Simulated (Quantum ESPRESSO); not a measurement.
# Collinear magnetic orders of Gd2SeO2 with Quantum ESPRESSO

A self-consistent run ends on one state, which hangs on the start. Several orders of Gd2SeO2 are started in Quantum ESPRESSO and their energies compared.

Program: Quantum ESPRESSO 7.5. Level of theory: PBE with U = 6 eV on Gd f (atomic projectors); plane waves with SSSP 1.3 efficiency PBE potentials, no spin-orbit coupling. Results are calculated unless marked as measured.

This is a report of a sequence of runs, with most program output left out.

### 1. The starting structure

It takes space group P-3m1 (No. 164, trigonal). Conventional cell: a = 3.873 Å, b = 3.873 Å, c = 6.854 Å, α = 90.00°, β = 90.00°, γ = 120.00°. Nearest to Gd lie 4 O at 2.26 to 2.32 Å and 3 Se at 2.99 Å. Nearest to Se lie 6 Gd at 2.99 Å. O has 4 Gd at 2.26 to 2.32 Å nearest. Farther neighbours and most contacts between anions are not listed.

The cell comes from the Crystallography Open Database.

### 2. Run 1, typed as ferro ++

The signs are those of the starting moments on the seeded atoms, the atoms that are given a moment.

Contents of pw.in:

```
&CONTROL
  calculation = 'scf'
  prefix = 'pwscf'
  outdir = './tmp'
  pseudo_dir = './pseudo'
  disk_io = 'nowf'
  tprnfor = .true.
  tstress = .true.
/
&SYSTEM
  ibrav = 0
  celldm(1) = 8
  nat = 5
  ntyp = 3
  ecutwfc = 55
  ecutrho = 440
  nbnd = 44
  occupations = 'smearing'
  smearing = 'fd'
  degauss = 0.00999582
  nspin = 2
  starting_magnetization(1) = 0.3889
  starting_magnetization(2) = 0
  starting_magnetization(3) = 0
/
&ELECTRONS
  conv_thr = 1d-08
  electron_maxstep = 150
  mixing_beta = 0.3
/
ATOMIC_SPECIES
Gd    157.2500 Gd.paw.z_18.atompaw.wentzcovitch.v1.2.upf
Se     78.9710 Se_pbe_v1.uspp.F.UPF
O      15.9990 O.pbe-n-kjpaw_psl.0.1.UPF
CELL_PARAMETERS alat
   0.9148636600845    0.0000000000000    0.0000000000000
  -0.4574318300422    0.7922951706425    0.0000000000000
   0.0000000000000    0.0000000000000    1.6190228572731
ATOMIC_POSITIONS crystal
Gd      0.3333333333    0.6666666667    0.2900000000
Gd      0.6666666667    0.3333333333    0.7100000000
Se      0.0000000000    0.0000000000    0.0000000000
O       0.3333333333    0.6666666667    0.6200000000
O       0.6666666667    0.3333333333    0.3800000000
K_POINTS automatic
6 6 6 0 0 0
HUBBARD {atomic}
U Gd-4f 6.0000
```

Run with:

```console
> OMP_NUM_THREADS=1 mpirun -n 4 pw.x -nk 4 -in pw.in > pw.out
```

It took 2.2 min on 4 MPI ranks of Intel Xeon 6975P-C (Granite Rapids), shared host; peak memory 1.6 GiB.

Spin moment in the atom's sphere by atom:

```tsv
atom	spin moment in the atom's sphere (μB)
Gd1	6.84
Gd2	6.84
Se3	-0.04
O4	-0.04
O5	-0.04
```

Read from the output:

```
smearing term TS       : 7.95e-5 eV
pressure               : 5.434 GPa
magnetization          : 14 μB
absolute magnetization : 14.26 μB
final state            : ferromagnetic
```

### 3. Start 2: antiferro +−

pw.in: that of step 2 with these lines changed.

```diff
@@ -13,6 +13,6 @@
   nat = 5
-  ntyp = 3
+  ntyp = 4
   ecutwfc = 55
   ecutrho = 440
-  nbnd = 44
+  nbnd = 37
   occupations = 'smearing'
@@ -22,4 +22,5 @@
   starting_magnetization(1) = 0.3889
-  starting_magnetization(2) = 0
+  starting_magnetization(2) = -0.3889
   starting_magnetization(3) = 0
+  starting_magnetization(4) = 0
 /
@@ -31,3 +32,4 @@
 ATOMIC_SPECIES
-Gd    157.2500 Gd.paw.z_18.atompaw.wentzcovitch.v1.2.upf
+Gd1   157.2500 Gd.paw.z_18.atompaw.wentzcovitch.v1.2.upf
+Gd2   157.2500 Gd.paw.z_18.atompaw.wentzcovitch.v1.2.upf
 Se     78.9710 Se_pbe_v1.uspp.F.UPF
@@ -39,4 +41,4 @@
 ATOMIC_POSITIONS crystal
-Gd      0.3333333333    0.6666666667    0.2900000000
-Gd      0.6666666667    0.3333333333    0.7100000000
+Gd1     0.3333333333    0.6666666667    0.2900000000
+Gd2     0.6666666667    0.3333333333    0.7100000000
 Se      0.0000000000    0.0000000000    0.0000000000
@@ -47,2 +49,3 @@
 HUBBARD {atomic}
-U Gd-4f 6.0000
+U Gd1-4f 6.0000
+U Gd2-4f 6.0000
```

Run time: 2.7 min. Hardware: 4 MPI ranks; peak memory 1.6 GiB; 11 min of CPU time.

Spin moment in the atom's sphere by atom:

```tsv
atom	spin moment in the atom's sphere (μB)
Gd1	6.85
Gd2	-6.85
Se3	0.00
O4	0.02
O5	-0.02
```

This step gave:

```
smearing term TS       : 5.85e-5 eV
pressure               : 5.467 GPa
magnetization          : 0 μB
absolute magnetization : 14.24 μB
final state            : antiferromagnetic
```

### 4. Run 3 (no spin polarisation)

Contents of pw.in:

```
&CONTROL
  calculation = 'scf'
  prefix = 'pwscf'
  outdir = './tmp'
  pseudo_dir = './pseudo'
  disk_io = 'nowf'
  tprnfor = .true.
  tstress = .true.
/
&SYSTEM
  ibrav = 0
  celldm(1) = 8
  nat = 5
  ntyp = 3
  ecutwfc = 55
  ecutrho = 440
  nbnd = 37
  occupations = 'smearing'
  smearing = 'fd'
  degauss = 0.00999582
/
&ELECTRONS
  conv_thr = 1d-08
  electron_maxstep = 150
  mixing_beta = 0.3
/
ATOMIC_SPECIES
Gd    157.2500 Gd.paw.z_18.atompaw.wentzcovitch.v1.2.upf
Se     78.9710 Se_pbe_v1.uspp.F.UPF
O      15.9990 O.pbe-n-kjpaw_psl.0.1.UPF
CELL_PARAMETERS alat
   0.9148636600845    0.0000000000000    0.0000000000000
  -0.4574318300422    0.7922951706425    0.0000000000000
   0.0000000000000    0.0000000000000    1.6190228572731
ATOMIC_POSITIONS crystal
Gd      0.3333333333    0.6666666667    0.2900000000
Gd      0.6666666667    0.3333333333    0.7100000000
Se      0.0000000000    0.0000000000    0.0000000000
O       0.3333333333    0.6666666667    0.6200000000
O       0.6666666667    0.3333333333    0.3800000000
K_POINTS automatic
6 6 6 0 0 0
HUBBARD {atomic}
U Gd-4f 6.0000
```

Wall time 3.7 min (4 MPI ranks); peak memory 1.4 GiB; 15 min of CPU time.

Read from the output:

| Quantity | Value |
| --- | --- |
| smearing term TS | 1.244 eV |
| pressure | 3.325 GPa |
| final state | non-magnetic (no spin polarisation) |

### 5. The states side by side

An order is kept where moments of 0.15 μB or more survive with the typed signs; meshes match where a doubled cell samples the same k points as the first cell.

Orders:

```tsv
start	final state	typed order kept	energy over the lowest (meV a seeded atom)	largest site moment (μB)	net moment (μB a cell of the first run)	mesh matched	CPU time (s)
ferro ++	ferromagnetic	yes	2.704	6.843	14	yes	516.1
antiferro +-	antiferromagnetic	yes	0	6.846	0	yes	656.5
no spin polarisation	non-magnetic	-	14022	0	0	yes	874.8
```

### 6. Occupations of the corrected shells in the lowest state

Occupations of the Hubbard shells:

```tsv
block	type	shell	spin	electrons	occupation numbers
1	Gd1	4f	up	7.002	0.999 1.000 1.000 1.000 1.000 1.000 1.001
1	Gd1	4f	down	0.062	0.006 0.007 0.007 0.007 0.009 0.009 0.017
2	Gd2	4f	up	0.062	0.006 0.007 0.007 0.007 0.009 0.009 0.017
2	Gd2	4f	down	7.002	0.999 1.000 1.000 1.000 1.000 1.000 1.001
```

### 7. Results

* lowest state found: antiferromagnetic (from antiferro +-)
* largest site moment: 6.85 μB
* next state with moments: ferromagnetic, 2.70 meV a seeded atom higher
* state without moments (under the same U): 14022 meV a seeded atom higher

What this shows: The two lowest states lie so close that the mesh, the smearing, the functional or spin–orbit coupling could swap them. Under a U the spinless run pays the Hubbard penalty of a partly filled shell, so its energy overstates what forming the moments gains. This is the lowest of 3 collinear or spinless starts, no proof of the ground state. The 4f shell is half filled, so the spin-only picture is fair. Energies are free energies at an electronic temperature of 1580 K, which lowers moments and differences where the moments are itinerant. In another run degenerate orbitals of a corrected shell are partly filled, so under the U its energy may be too high.

[Logs and program files are shortened in this print: banners, set-up blocks, solver, clock and traceback lines can be left out without a mark of their own.]

[Logs are printed without paths, hosts, clocks, repeated set-up lines and the standing remarks that a program may print on its own settings, such as how far it seeks lower states.]

[Hosts, paths, dates, database ids (printed as entryN), source tags and the programs' standing remarks are cut or masked in the printed files.]

[Where a cell is said to come from a database of computed structures, the database is the Materials Project.]
